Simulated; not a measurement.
# Ge_Si (0) in a 126-atom cell of Si3N4 (P6_3/m)

One charge state (0) of a substitutional impurity in Si3N4 (P6_3/m), run in a cell of 126 host atoms with 1 Si taken out and 1 Ge put in.

Main program and level: unnamed code; plane-wave PAW DFT, PBEsol; relaxation and single points of a defect supercell.

## 1. The structure

The cell holds 126 atoms: 53 Si, 72 N and 1 Ge. Cell: a = 13.206 Å, b = 13.206 Å, c = 8.731 Å, α = 90.0°, β = 90.0°, γ = 120.0°. It derives from Si3N4 (space group P6_3/m). Nearest the centre at fractional (0.353, 0.473, 0.583): Ge44 at 0.00 Å, N62 at 1.73 Å, N113 at 1.74 Å, N71 at 1.74 Å, N67 at 1.74 Å, Si86 at 2.91 Å, Si2 at 2.91 Å, Si56 at 3.00 Å.

The host's dielectric constants go in as inputs: (4.29, 4.29, 4.37) for the electrons alone, (8.29, 8.29, 8.25) with the ions, from a response run on this crystal (DFPT, PBEsol) at that run's own cell.

The cell's shortest repeat is 8.7 Å.

## 2. Geometry, PBEsol

Each atom starts 0.05 Å or so off its site in a random direction: a symmetric start keeps its symmetry, and would miss off-centre moves and Jahn–Teller distortions. Forces are taken at one point at (¼, ¼, ¼).

File q0.relax/input.yaml:

```yaml
crystal:
  lattice:
    - [11.43668588, 6.60297367, 0.0]
    - [-11.43668588, 6.60297367, 0.0]
    - [0.0, 0.0, 2.91025578]
  atoms:
    - { symbol: Si, position: [0.01950046, 0.80655545, 0.75] }
    - { symbol: Si, position: [0.3528338, 0.47322211, 0.75] }
    - { symbol: Si, position: [0.68616713, 0.13988878, 0.75] }
    - { symbol: Si, position: [0.21294502, 0.01950046, 0.25] }
    - { symbol: Si, position: [0.54627835, 0.68616713, 0.25] }
    - { symbol: Si, position: [0.87961168, 0.3528338, 0.25] }
    - { symbol: Si, position: [0.13988878, 0.45372165, 0.25] }
    - { symbol: Si, position: [0.47322211, 0.12038832, 0.25] }
    - { symbol: Si, position: [0.80655545, 0.78705498, 0.25] }
    - { symbol: Si, position: [0.19344455, 0.21294502, 0.75] }
    - { symbol: Si, position: [0.52677789, 0.87961168, 0.75] }
    - { symbol: Si, position: [0.86011122, 0.54627835, 0.75] }
    - { symbol: Si, position: [0.12038832, 0.6471662, 0.75] }
    - { symbol: Si, position: [0.45372165, 0.31383287, 0.75] }
    - { symbol: Si, position: [0.78705498, 0.98049954, 0.75] }
    - { symbol: Si, position: [0.31383287, 0.86011122, 0.25] }
    - { symbol: Si, position: [0.6471662, 0.52677789, 0.25] }
    - { symbol: Si, position: [0.98049954, 0.19344455, 0.25] }
    - { symbol: "N", position: [0.0, 0.66666667, 0.75] }
    - { symbol: "N", position: [0.33333333, 0.33333333, 0.75] }
    - { symbol: "N", position: [0.66666667, 0.0, 0.75] }
    - { symbol: "N", position: [0.0, 0.33333333, 0.25] }
    - { symbol: "N", position: [0.33333333, 0.0, 0.25] }
    - { symbol: "N", position: [0.66666667, 0.66666667, 0.25] }
    - { symbol: "N", position: [0.21345843, 0.45653274, 0.75] }
    - { symbol: "N", position: [0.54679176, 0.12319941, 0.75] }
    - { symbol: "N", position: [0.8801251, 0.78986608, 0.75] }
    - { symbol: "N", position: [0.09025902, 0.8801251, 0.25] }
    - { symbol: "N", position: [0.42359235, 0.54679176, 0.25] }
    - { symbol: "N", position: [0.75692569, 0.21345843, 0.25] }
    - { symbol: "N", position: [0.12319941, 0.57640765, 0.25] }
    - { symbol: "N", position: [0.45653274, 0.24307431, 0.25] }
    - { symbol: "N", position: [0.78986608, 0.90974098, 0.25] }
    - { symbol: "N", position: [0.21013392, 0.09025902, 0.75] }
    - { symbol: "N", position: [0.54346726, 0.75692569, 0.75] }
    - { symbol: "N", position: [0.87680059, 0.42359235, 0.75] }
    - { symbol: "N", position: [0.1198749, 0.21013392, 0.25] }
    - { symbol: "N", position: [0.45320824, 0.87680059, 0.25] }
    - { symbol: "N", position: [0.78654157, 0.54346726, 0.25] }
    - { symbol: "N", position: [0.24307431, 0.78654157, 0.75] }
    - { symbol: "N", position: [0.57640765, 0.45320824, 0.75] }
    - { symbol: "N", position: [0.90974098, 0.1198749, 0.75] }
  supercell: [1, 1, 3]
  defects: [{ substitution: { at: 43, symbol: Ge } }]
basis:
  ecutwfc: 420
  xc_grid: 2
hamiltonian:
  xc: pbesol
  pseudopotentials: { kind: paw, paw: { folder: soft_1 }, xc_functional: pbe }
kpoints:
  mp_grid: { grid: [1, 1, 1], shift: [0.25, 0.25, 0.25] }
scf:
  occupations: { method: fixed }
  max_iter: 80
output:
  forces: true
  charged_corrections: { epsilon: [4.29, 4.29, 4.37], static_epsilon: [8.29, 8.29, 8.25] }
relax:
  f_tol: 0.02
  max_steps: 80
  random_displacement: { amplitude: 0.05, seed: 551 }
checkpoint:
  write: "../q0.relax.run"
  compress: false
  write_wavefunctions: true
  write_every: 100000
```

Launch:

```bash
$ dft run input.yaml --threads 8 --pin off --max-ram 22609MiB --backend cpu --events-out ev --progress --plain --runs-dir out
```

Numbers of over 12 decimals in the logs are rounded to 6 here.

The log of the run:

```text
[... repeated set-up lines and file paths are left out, and long positions are rounded to six places ...]
Engine: dft, aarch64-unknown-linux-gnu
Pseudopotentials: kind: paw
Pseudopotential: Si, paw, valence charge 4, recommended cutoff 420 eV (normal), soft_1/Si.paw
Pseudopotential: N, paw, valence charge 5, recommended cutoff 420 eV (normal), soft_1/N.paw
Pseudopotential: Ge, paw, valence charge 14, recommended cutoff 420 eV (normal), soft_1/Ge.paw
Functional definition: PBEsol
  exchange = pbesol_x
  correlation = pbesol_c
Crystal: 126 atoms, lattice volume = 1318.628 Å³
Basis set: ecut = 420 eV, 25805 PW (Γ), exchange–correlation on 180×180×120 points (8 copies of the dense FFT grid, shifted against one another)
Bands: 419, of which v1, the nominal top of the filled ones, is band 293 counted from 1 (292 counted from 0)
Symmetry: 1 space group operations
k-points: 1
Non-local potential: Si, projectors of the file, l = 0: 2, l = 1: 2, l = 2: 1
Non-local potential: N, projectors of the file, l = 0: 2, l = 1: 2, l = 2: 1
Non-local potential: Ge, projectors of the file, l = 0: 2, l = 1: 2, l = 2: 3, l = 3: 1
PAW form: soft (Blöchl's): semilocal exchange-correlation on the pseudo side does not see the compensation charge
PAW frozen core: Si, regenerated for the run's functional, and the local potential with it (the file was generated under x = pbe(κ = 0.804, μ = 0.219515), c = pbe(β = 0.066725))
PAW frozen core: N, regenerated for the run's functional, and the local potential with it (the file was generated under x = pbe(κ = 0.804, μ = 0.219515), c = pbe(β = 0.066725))
PAW frozen core: Ge, regenerated for the run's functional, and the local potential with it (the file was generated under x = pbe(κ = 0.804, μ = 0.219515), c = pbe(β = 0.066725))
PAW one-centre angular grid: Si, 110 points (default); XC on 64 Gauss nodes
PAW one-centre angular grid: N, 110 points (default); XC on 64 Gauss nodes
PAW one-centre angular grid: Ge, 590 points (default); XC on 64 Gauss nodes
Initial density: superposition of atomic densities (chi_scale 0.1, normalization cell, long waves kept (reshape's long-wave potential 0.17 eV rms))
Initial wavefunctions: pseudopotential atomic-orbital guess
Functional: x = pbesol(κ = 0.804, μ = 0.123457), c = pbesol(β = 0.046)
SCF iter   1: F=—  HF=-64684.690653 eV  |F-HF|=—  |Δ(HF+E_count)|=         —  Δρ=1.48e-1  dr2=3.04e2  ethr=3.10e-3  ⟨swp⟩=7.0  Hψ=1658  notcnv=0  defer=122
preconditioner: auto → Resta (q_TF=auto, 2.383 Å⁻¹)  ε∞=3.5  [insulator: Δε(μ)=6.160 eV  Ē_g=15.384 eV  n_scr=282 (ndim 8)  ℏωp=24.5 eV  f_vac=0.011  ε∞_Penn≈3.5]
SCF iter   2: F=—  HF=-64592.320554 eV  |F-HF|=—  |Δ(HF+E_count)|=    9.24e1  Δρ=4.86e-2  dr2=1.80e1  ethr=3.10e-3  ⟨swp⟩=4.0  Hψ=948  notcnv=0  defer=122
SCF iter   3: F=—  HF=-64588.924164 eV  |F-HF|=—  |Δ(HF+E_count)|=    3.40e0  Δρ=2.37e-2  dr2=4.11e0  ethr=3.06e-3  ⟨swp⟩=2.0  Hψ=300  notcnv=0  defer=123
SCF iter   4: F=—  HF=-64588.304160 eV  |F-HF|=—  |Δ(HF+E_count)|=   6.20e-1  Δρ=2.61e-3  dr2=9.55e-2  ethr=7.01e-4  ⟨swp⟩=3.0  Hψ=724  notcnv=0  defer=123
SCF iter   5: F=—  HF=-64588.323285 eV  |F-HF|=—  |Δ(HF+E_count)|=   1.91e-2  Δρ=1.35e-3  dr2=2.70e-2  ethr=1.63e-5  ⟨swp⟩=3.0  Hψ=594  notcnv=0  defer=124
SCF iter   6: F=—  HF=-64588.333028 eV  |F-HF|=—  |Δ(HF+E_count)|=   9.74e-3  Δρ=3.21e-4  dr2=2.13e-3  ethr=4.61e-6  ⟨swp⟩=2.0  Hψ=592  notcnv=0  defer=124
SCF iter   7: F=—  HF=-64588.334858 eV  |F-HF|=—  |Δ(HF+E_count)|=   1.83e-3  Δρ=1.37e-4  dr2=3.57e-4  ethr=3.63e-7  ⟨swp⟩=2.0  Hψ=636  notcnv=0  defer=124
SCF iter   8: F=—  HF=-64588.335326 eV  |F-HF|=—  |Δ(HF+E_count)|=   4.68e-4  Δρ=9.79e-5  dr2=1.30e-4  ethr=6.08e-8  ⟨swp⟩=2.0  Hψ=585  notcnv=0  defer=124
SCF iter   9: F=-64588.335351 eV  HF=-64588.335346 eV  |F-HF|=4.32e-6  |Δ(HF+E_count)|=   2.05e-5  Δρ=1.58e-5  dr2=3.67e-6  ethr=1.71e-9  ⟨swp⟩=3.0  Hψ=1587  notcnv=0
SCF 1 converged in 9 iterations: F = -64588.335351 eV  dr2 = 3.67e-6
  greatest PAW one-centre occupation: 0.999 electrons in one spin orbital (limit 2), on the Ge atom at site 43 (counted from 0), in its partial waves of l = 2
relax step   1: F+E_penalty+E_count = -64588.33535082 eV  Δ(F+E_penalty+E_count) = +0.000e0 eV  max|allowed force component| = 5.317e0 eV/Å  Δτ_max = 0.0000 Å  (9 SCF iters, dr2 threshold 1.00e-5 eV, accepted)
[... the SCF cycles and remarks between the steps are left out from here to the last step ...]
relax step   2: F+E_penalty+E_count = -64592.04342156 eV  Δ(F+E_penalty+E_count) = -3.708e0 eV  max|allowed force component| = 2.551e0 eV/Å  Δτ_max = 0.0765 Å  (5 SCF iters, dr2 threshold 1.00e-4 eV, accepted)
relax step   3: F+E_penalty+E_count = -64593.79929610 eV  Δ(F+E_penalty+E_count) = -1.756e0 eV  max|allowed force component| = 2.016e-1 eV/Å  Δτ_max = 0.0717 Å  (5 SCF iters, dr2 threshold 1.00e-4 eV, accepted)
relax step   4: F+E_penalty+E_count = -64593.82392952 eV  Δ(F+E_penalty+E_count) = -2.463e-2 eV  max|allowed force component| = 5.852e-2 eV/Å  Δτ_max = 0.0211 Å  (5 SCF iters, dr2 threshold 2.54e-6 eV, accepted)
SCF iter   1: F=—  HF=-64593.825374 eV  |F-HF|=—  |Δ(HF+E_count)|=         —  Δρ=2.18e-4  dr2=5.39e-4  ethr=7.93e-7  ⟨swp⟩=4.0  Hψ=803  notcnv=0  defer=124
SCF iter   2: F=—  HF=-64593.825224 eV  |F-HF|=—  |Δ(HF+E_count)|=   1.49e-4  Δρ=1.11e-4  dr2=1.37e-4  ethr=9.19e-8  ⟨swp⟩=3.0  Hψ=649  notcnv=0  defer=123
SCF iter   3: F=—  HF=-64593.825187 eV  |F-HF|=—  |Δ(HF+E_count)|=   3.79e-5  Δρ=2.73e-5  dr2=7.99e-6  ethr=2.33e-8  ⟨swp⟩=2.0  Hψ=590  notcnv=0  defer=122
SCF iter   4: F=—  HF=-64593.824422 eV  |F-HF|=—  |Δ(HF+E_count)|=   7.65e-4  Δρ=8.73e-6  dr2=9.49e-7  ethr=1.36e-9  ⟨swp⟩=2.0  Hψ=590  notcnv=0  defer=122
SCF iter   5: F=-64593.824422 eV  HF=-64593.824422 eV  |F-HF|=4.28e-9  |Δ(HF+E_count)|=   7.77e-8  Δρ=2.05e-6  dr2=7.38e-8  ethr=1.71e-11  ⟨swp⟩=3.0  Hψ=1343  notcnv=0
SCF 5 converged in 5 iterations: F = -64593.824422 eV  dr2 = 7.38e-8
relax step   5: F+E_penalty+E_count = -64593.82442190 eV  Δ(F+E_penalty+E_count) = -4.924e-4 eV  max|allowed force component| = 1.569e-2 eV/Å  Δτ_max = 0.0030 Å  (5 SCF iters, accepted)
NSCF: frozen V_eff on 1 k-points
the band table was solved once a step of the walk had ended and its energy, with any forces and stress, was formed, with the checks that follow a solve (2207 applications of the Hamiltonian). They found nothing against the state; [...]
SCF converged after 5 iterations
Free energy (F): -64593.824422 eV
Harris-Foulkes:  -64593.824422 eV  (|F-HF|=4.28e-9)
Internal energy: -64593.824422 eV  (E = F + TS)
E sigma→0 (E₀):  -64593.824422 eV
Fermi energy:    7.947835 eV
--- Per-component energies (eV) ---
  E_band       = 348.179633
  E_kinetic    = 12004.934667
  E_local      = -21142.113517  (includes V_loc(G=0)·N_el)
  E_nonlocal   = 3877.081072
  E_hartree    = 7828.516364
  E_xc         = -7389.039122
  E_vxc        = -8149.058345  (∫ρ·V_xc dr)
  E_paw        = -37276.861051  (= ΣΔE_a)
  E_vpaw       = -1899.754486  (= ΣTr[D̂ρ^β])
  E_aug_tail   = 0.064589  (compensation charges beyond the density's cutoff)
  E_ewald      = -22501.021192
  E_core_change = 4.613770  (= ΣΔE_core)
  E_smearing   = -0.000000  (= −TS)
  E_closure    = -0.000000  (closes the sum)
  Σ components = -64593.824422   (vs F -64593.824422, Δ=0.00e0)
--- Forces (eV/Å), atoms counted from 1 ---
  atom   1  Si    -0.00045380     0.00115088     0.00037070
  atom   2  Si     0.00191492     0.00002956    -0.00630724
  [... 41 atoms left out ...]
  atom  44  Ge     0.01568723     0.01034137    -0.00166395
  [... 2 atoms left out ...]
  atom  47  Si    -0.00055298    -0.00011956     0.00116676
  [... 4 atoms left out ...]
  atom  52  Si     0.00064199     0.00015259    -0.00003827
  [... 3 atoms left out ...]
  atom  56  Si    -0.00266795    -0.00106354    -0.00026157
  [... 5 atoms left out ...]
  atom  62  N      0.00002459    -0.00211246    -0.00001480
  [... 4 atoms left out ...]
  atom  67  N      0.00351246     0.00081793    -0.00055026
  [... 3 atoms left out ...]
  atom  71  N     -0.00148276    -0.00003509     0.00102259
  [... 14 atoms left out ...]
  atom  86  Si     0.00181436     0.00040535     0.00624715
  [... 26 atoms left out ...]
  atom 113  N     -0.00034697     0.00040203     0.00071724
  [... 13 atoms left out ...]
  max |Σ_I F_I| component: 1.21e-5 eV/Å
--- Band table (eV) ---
  k-point 0: bands = ["-16.3288", "-16.3161", "-16.2906", "-16.1808", [... 411 left out ...] "17.2045", "17.2413", "17.2521", "17.2571"]
--- Relaxed structure (5 steps of the walk, 5 accepted, 0 SCFs on fresh bases) ---
  F+E_penalty+E_count = -64593.82442190 eV   max|allowed force component| = 1.569e-2 eV/Å
  atoms:
    - { symbol: Si, position: [0.019631, 0.806215, 0.249609] }
    - { symbol: Si, position: [0.352683, 0.473521, 0.247922] }
    [... 41 atoms left out ...]
    - { symbol: Ge, position: [0.354564, 0.473515, 0.583285] }
    [... 2 atoms left out ...]
    - { symbol: Si, position: [0.549214, 0.688671, 0.415139] }
    [... 4 atoms left out ...]
    - { symbol: Si, position: [0.191693, 0.209596, 0.583274] }
    [... 3 atoms left out ...]
    - { symbol: Si, position: [0.455107, 0.311931, 0.583277] }
    [... 5 atoms left out ...]
    - { symbol: N, position: [0.332501, 0.326005, 0.583300] }
    [... 4 atoms left out ...]
    - { symbol: N, position: [0.207783, 0.454879, 0.583269] }
    [... 3 atoms left out ...]
    - { symbol: N, position: [0.427283, 0.550536, 0.408249] }
    [... 14 atoms left out ...]
    - { symbol: Si, position: [0.352682, 0.473520, 0.918629] }
    [... 26 atoms left out ...]
    - { symbol: N, position: [0.427282, 0.550544, 0.758305] }
    [... 13 atoms left out ...]
```

The job ended after 89 s (8 threads of Arm Neoverse V2, shared host; peak memory 3.2 GiB).

Step by step:

| step | energy less that of the first step (eV) | largest force component (eV/Å) |
| --- | --- | --- |
| 1 | 0.0000 | 5.3168 |
| 2 | -3.7081 | 2.5509 |
| 3 | -5.4639 | 0.2016 |
| 4 | -5.4886 | 0.0585 |
| 5 | -5.4891 | 0.0157 |

The atoms that moved most (Å, from the sites as typed, ahead of the random displacement, the mean shift of all atoms taken out):

| atom | dx | dy | dz | length |
| --- | --- | --- | --- | --- |
| N113 | -0.004 | 0.051 | 0.073 | 0.089 |
| N71 | -0.004 | 0.050 | -0.073 | 0.089 |
| N62 | 0.071 | -0.052 | 0.000 | 0.088 |
| N67 | -0.049 | -0.047 | 0.000 | 0.068 |
| Si89 | 0.002 | 0.037 | 0.013 | 0.040 |
| Si47 | 0.002 | 0.037 | -0.013 | 0.039 |
| N119 | 0.002 | 0.035 | 0.008 | 0.036 |
| N35 | 0.002 | 0.035 | -0.008 | 0.036 |

The largest force component ends at 0.0157 eV/Å, within the tolerance of 0.02 eV/Å. The energy fell by 5.49 eV, counted from the randomly displaced start.

Neighbours of Ge44 at the end:

| atom | distance (Å) |
| --- | --- |
| N62 | 1.820 |
| N113 | 1.821 |
| N71 | 1.821 |
| N67 | 1.828 |
| Si86 | 2.928 |
| Si2 | 2.928 |
| Si56 | 3.025 |
| Si52 | 3.046 |
| N83 | 3.059 |
| Si89 | 3.087 |
| Si47 | 3.087 |
| Si91 | 3.103 |
| Si49 | 3.104 |

(Part 1 of 2 ends here.)

[Logs are printed without paths, hosts, clocks, repeated set-up lines and the standing remarks that a program may print on its own settings, such as how far it seeks lower states.]

[Hosts, paths, dates, database ids (printed as entryN), source tags and the programs' standing remarks are cut or masked in the printed files.]

[A defect's name tells the site on which it was built; relaxed atoms can leave that site.]

[For some hosts the program warned that the k-mesh of the response run may be too coarse for force constants and the static dielectric constant; such warnings are not shown here.]
